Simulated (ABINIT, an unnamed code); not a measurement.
# A GW chain in ABINIT: GaP (P6_3mc), part 3 of 3

Wanted: ground state, empty states, screening and self-energy for GaP (P6_3mc).

ABINIT 10.8.3; LDA and many-body steps on it, plane waves. Known limits of the many-body steps: not at the basis limit; no spin-orbit coupling; coarse k mesh.

So far. Step 3 (Bands along the symmetry lines): The gap is 1.189 eV, as in the run before at this level. Step 4 (Empty states on the mesh, 3×3×2 mesh, 599 bands): On this mesh the gap is 1.189 eV.

### Step 5. Screening, 3×3×2 mesh, 545 bands, screening to 272.1 eV

The RPA dielectric matrix is built and inverted for each q.

This step: RPA screening on LDA, plane waves, norm-conserving pseudopotentials.

run.abi

```
acell 3*1.0 Angstrom
rprim 
  3.841718884622 -0.000000000005 0.000000000000
  -1.920859442307 3.327026148284 0.000000000000
  0.000000000000 0.000000000000 6.332932730000
ntypat 2
znucl 31 15
natom 4
typat 1 1 2 2
xred 
  0.666666666667 0.333333333333 0.500054490000
  0.333333333333 0.666666666667 0.000054490000
  0.666666666667 0.333333333333 0.873945510000
  0.333333333333 0.666666666667 0.373945510000
pp_dirpath "pseudos"
pseudos "Ga.upf, P.upf"
ecut 45
ngkpt 3 3 2
nshiftk 1
shiftk 0 0 0
kptopt 1
chksymbreak 0
istwfk *1
occopt 1
irdwfk 1
optdriver 3
nband 545
ecuteps 10
inclvkb 2
awtr 1
symchi 1
indata_prefix "in"
outdata_prefix "out"
tmpdata_prefix "tmp"
```

Command:

```sh
OMP_NUM_THREADS=1 mpirun -n 8 abinit run.abi > log
```

Numbers of over 12 decimals in the logs are rounded to 6 here.

The log of the run:

```text
.Version 10.8.3 of ABINIT. v10.8.2 released Aug 2026.

 Symmetries : space group P6_3 m c (#186); Bravais hP (primitive hexag.)
[... echo of the input left out ...]
== DATASET  1 ==================================================================
-   mpi_nproc: 8, omp_nthreads: 1 (-1 if OMP is not activated)

--- !DatasetInfo
iteration_state: {dtset: 1, }
dimensions: {natom: 4, nkpt: 6, mband: 545, nsppol: 1, nspinor: 1, nspden: 1, mpw: 7893, }
cutoff_energies: {ecut:  45.0, pawecutdg:  -1.0, }
electrons: {nelect:   5.20000000E+01, charge:   0.00000000E+00, occopt:   1.00000000E+00, tsmear:   1.00000000E-02, }

 SCREENING: Calculation of the susceptibility and dielectric matrices

 Based on a program developped by R.W. Godby, V. Olevano, G. Onida, and L. Reining.
 Incorporated in ABINIT by V. Olevano, G.-M. Rignanese, and M. Torrent.
.Using double precision arithmetic ; gwpc =  8

[... cell and pseudopotentials left out ...]
--------------------------------------------------------------------------------

 ==== K-mesh for the wavefunctions ====
 Number of points in the irreducible wedge :     6
[... list of points left out ...]
 Together with 12 symmetry operations and time-reversal symmetry
 yields    18 points in the full Brillouin Zone.

 ==== Q-mesh for the screening function ====
 Number of points in the irreducible wedge :     6
[... list of points left out ...]
 Together with 12 symmetry operations and time-reversal symmetry
 yields    18 points in the full Brillouin Zone.

 setmesh: FFT mesh size selected  =    27x   27x   54
          total number of points  =        39366

 vcoul_init : cutoff-mode = AUXILIARY_FUNCTION
 q-points for optical limit:   1
     1)      0.000010    0.000020    0.000030

- screening: taking advantage of time-reversal symmetry
- Maximum band index for partially occupied states nbvw = 26
- Remaining bands to be divided among processors   nbcw = 519
- Number of bands treated by each node ~64

 Number of electrons calculated from density =   52.0000; Expected =   52.0000
 average of density, n =  0.095196
 r_s =    1.3586
 omega_plasma =   29.7622 [eV]

 calculating chi0 at frequencies [eV] :
  1    0.000000E+00    0.000000E+00
  2    0.000000E+00    2.976224E+01

--------------------------------------------------------------------------------
  q-point number  1        q = ( 0.000000, 0.000000, 0.000000) [r.l.u.]
--------------------------------------------------------------------------------
[... chi0 elements left out ...]
 For q-point:  0.000010 0.000020 0.000030
  dielectric constant =  21.7076
  dielectric constant without local fields =  23.6408

  Average fulfillment of the sum rule on Im[epsilon] for q-point    1 :     70.67  [%]
[... wings left out ...]
  q-point number  2        q = ( 0.333333, 0.000000, 0.000000) [r.l.u.]
--------------------------------------------------------------------------------
[... chi0 elements left out ...]
  Average fulfillment of the sum rule on Im[epsilon] for q-point    2 :     72.64  [%]

 [... 4 further q-points ...]
```

Numbers from this step:

```yaml
eps_infinity_with_local_fields_on_this_mesh_along_the_program_s_q_direction: 21.71
the_same_without_local_fields: 23.64
plasma_frequency: 29.76 eV
plane_waves_in_the_screening_matrix: 809
```

Local fields lower ε∞ by 8 %. On a Γ-centred mesh this coarse the value itself is usually too large, while a short band sum pulls it down.

### Step 6. Self-energy, 3×3×2 mesh, 545 bands, screening to 272.1 eV

The self-energy is evaluated for the states that the input lists, and the levels follow from it, in one-shot runs by the linearised quasiparticle equation.

This step: G0W0 on LDA, plane waves, norm-conserving pseudopotentials.

run.abi, as its differences from that of step 5:

```diff
@@ -25,8 +25,15 @@
 irdwfk 1
-optdriver 3
+optdriver 4
 nband 545
+gwcalctyp 0
+ecutsigx 45
+symsigma 1
+nkptgw 1
+kptgw 
+  0.0000000000 0.0000000000 0.0000000000
+bdgw 
+  25 28
 ecuteps 10
-inclvkb 2
-awtr 1
-symchi 1
+irdscr 1
+ppmodel 1
 indata_prefix "in"
```

The log of the run:

```text
.Version 10.8.3 of ABINIT. v10.8.2 released Aug 2026.

 Symmetries : space group P6_3 m c (#186); Bravais hP (primitive hexag.)
[... echo of the input left out ...]
== DATASET  1 ==================================================================
-   mpi_nproc: 8, omp_nthreads: 1 (-1 if OMP is not activated)

--- !DatasetInfo
iteration_state: {dtset: 1, }
dimensions: {natom: 4, nkpt: 6, mband: 545, nsppol: 1, nspinor: 1, nspden: 1, mpw: 7893, }
cutoff_energies: {ecut:  45.0, pawecutdg:  -1.0, }
electrons: {nelect:   5.20000000E+01, charge:   0.00000000E+00, occopt:   1.00000000E+00, tsmear:   1.00000000E-02, }

 SIGMA: Calculation of the GW corrections

 Based on a program developped by R.W. Godby, V. Olevano, G. Onida, and L. Reining.
 Incorporated in ABINIT by V. Olevano, G.-M. Rignanese, and M. Torrent.
.Using double precision arithmetic ; gwpc =  8

[... cell and pseudopotentials left out ...]
--------------------------------------------------------------------------------

 ==== K-mesh for the wavefunctions ====
 Number of points in the irreducible wedge :     6
[... list of points left out ...]
 Together with 12 symmetry operations and time-reversal symmetry
 yields    18 points in the full Brillouin Zone.

 ==== Q-mesh for screening function ====
 Number of points in the irreducible wedge :     6
[... list of points left out ...]
 Together with 12 symmetry operations and time-reversal symmetry
 yields    18 points in the full Brillouin Zone.

 vcoul_init : cutoff-mode = AUXILIARY_FUNCTION
 q-points for optical limit:   1
     1)      0.000010    0.000020    0.000030
 setmesh: FFT mesh size selected  =    45x   45x   80
          total number of points  =       162000

 Number of electrons calculated from density =   52.0000; Expected =   52.0000
 average of density, n =  0.095196
 r_s =    1.3586
 omega_plasma =   29.7622 [eV]

 === KS Band Gaps ===
  >>>> For spin  1
   Minimum direct gap =   1.1884 [eV], located at k-point      :   0.0000  0.0000  0.0000
   Fundamental gap    =   1.1884 [eV], Top of valence bands at :   0.0000  0.0000  0.0000
                                       Bottom of conduction at :   0.0000  0.0000  0.0000
 SIGMA fundamental parameters:
 PLASMON POLE MODEL  1
 number of plane-waves for SigmaX                 7825
 number of plane-waves for SigmaC and W            809
 number of plane-waves for wavefunctions          7825
 number of bands                                   545
 number of independent spin polarizations            1
 number of spinorial components                      1
 number of k-points in IBZ                           6
 number of q-points in IBZ                           6
 number of symmetry operations                      12
 number of k-points in BZ                           18
 number of q-points in BZ                           18
 number of frequencies for dSigma/dE                 9
 frequency step for dSigma/dE [eV]                0.25
 number of omega for Sigma on real axis              0
 max omega for Sigma on real axis  [eV]           0.00
 zcut for avoiding poles [eV]                     0.10

 EPSILON^-1 parameters (SCR file):
 dimension of the eps^-1 matrix on file            809
 dimension of the eps^-1 matrix used               809
 number of plane-waves for wavefunctions          7825
 number of bands                                   545
 number of q-points in IBZ                           6
 number of frequencies                               2
 number of real frequencies                          1
 number of imag frequencies                          1

 matrix elements of self-energy operator (all in [eV])

 Perturbative Calculation

--- !SelfEnergy_ee
iteration_state: {dtset: 1, }
kpoint     : [   0.000,    0.000,    0.000, ]
spin       : 1
KS_gap     :    1.188
QP_gap     :    2.179
Delta_QP_KS:    0.990
data: !SigmaeeData |
     Band     E0 <VxcDFT>   SigX SigC(E0)      Z dSigC/dE  Sig(E)    E-E0       E
       25   5.178 -13.249 -15.208   1.055   0.781  -0.280 -13.955  -0.706   4.472
       26   5.178 -13.249 -15.208   1.055   0.781  -0.280 -13.955  -0.706   4.472
       27   6.366 -12.238  -7.446  -4.436   0.798  -0.254 -11.954   0.284   6.650
       28   6.783 -13.132  -8.164  -4.549   0.789  -0.267 -12.802   0.330   7.113

== END DATASET(S) ==============================================================
================================================================================

 -outvars: echo values of variables after computation  --------
           etotal      0.0000000000E+00
            nband         545
             nkpt           6
          spgroup         186
 [... the other variables as echoed above ...]

 Calculation completed.
```

Numbers from this step:

* G0W0 gap on the points computed: 2.178 eV
* starting gap on the mesh: 1.189 eV
* k of the valence top: 0, 0, 0
* k of the conduction bottom: 0, 0, 0
* Z at the valence top: 0.781
* Z at the conduction bottom: 0.798
* least direct G0W0 gap on the computed points: 2.178 eV

The gap on the mesh goes from 1.19 eV to 2.18 eV, a correction of +0.99 eV.

Limits: finite bands, cutoff and mesh; no spin-orbit coupling; coarse k mesh. v1 is the top filled band, c1 the lowest empty one. Levels before and after the correction, in eV, zero at the valence-band top of each column:

|  | conduction bottom | valence top |
| --- | --- | --- |
| Kohn-Sham | 1.19 | 0.00 |
| G0W0 | 2.18 | 0.00 |

|  | level | energy (eV) |
| --- | --- | --- |
| Kohn-Sham | Γ v2-v1 | 0.000 |
| Kohn-Sham | Γ c1 | 1.189 |
| Kohn-Sham | Γ c2 | 1.605 |
| G0W0 | Γ v2-v1 | 0.000 |
| G0W0 | Γ c1 | 2.178 |
| G0W0 | Γ c2 | 2.641 |

### Step 8. Results

```
LDA gap              : 1.19 eV, direct
G0W0 gap on the mesh : 2.18 eV
GW settings          : 3×3×2 mesh, 545 bands, screening to 272.1 eV, Godby-Needs plasmon pole
known limits         : not at the basis limit; no spin-orbit coupling; coarse k mesh
```

G0W0 moves the gap on the mesh from 1.19 eV to 2.18 eV (+0.99 eV), with Z of 0.78 and 0.80 at the edges. Local fields lower the RPA ε∞ on this mesh from 23.64 to 21.71; a Γ-centred mesh this coarse tends to raise both, most where the direct gap is narrow, while a short band sum lowers them. Only 1 of the mesh's irreducible points was corrected, so a valley elsewhere could overtake. The dearest step here is «empty states on the mesh». Bands and cutoff are finite, so the gap is not at the basis limit. The miss can reach some tenths of an eV and take either sign; the mesh is an error of its own. In the G0W0 run levels were corrected at 1 k point alone, so a gap called «on the mesh» is the least over those, and an edge elsewhere would be missed. The 3×3×2 mesh is coarse for this cell, which bears on the long-range parts of exchange and screening. The many-body steps are scalar-relativistic: spin-orbit coupling is not in them.

[Paths, hosts, dates, memory and timing lines, banners, echoed tables and standing remarks are left out of the program output.]

[Logs are printed without paths, hosts, clocks, repeated set-up lines and the standing remarks that a program may print on its own settings, such as how far it seeks lower states.]

[Runs of the session that timed out or met a known fault of the program may be left out.]

[Hosts, paths, dates, database ids (printed as entryN), source tags and the programs' standing remarks are cut or masked in the printed files.]

[G0W0 gaps are taken among the corrected bands and points alone; a level outside them can change the order at an edge.]

[Where the unnamed code stands beside ABINIT at settings called matched, ABINIT's density can come from a denser mesh and the files from another edition; pairs whose starting gaps differed by over 0.03 eV were left out, so agreement reads better than it is.]
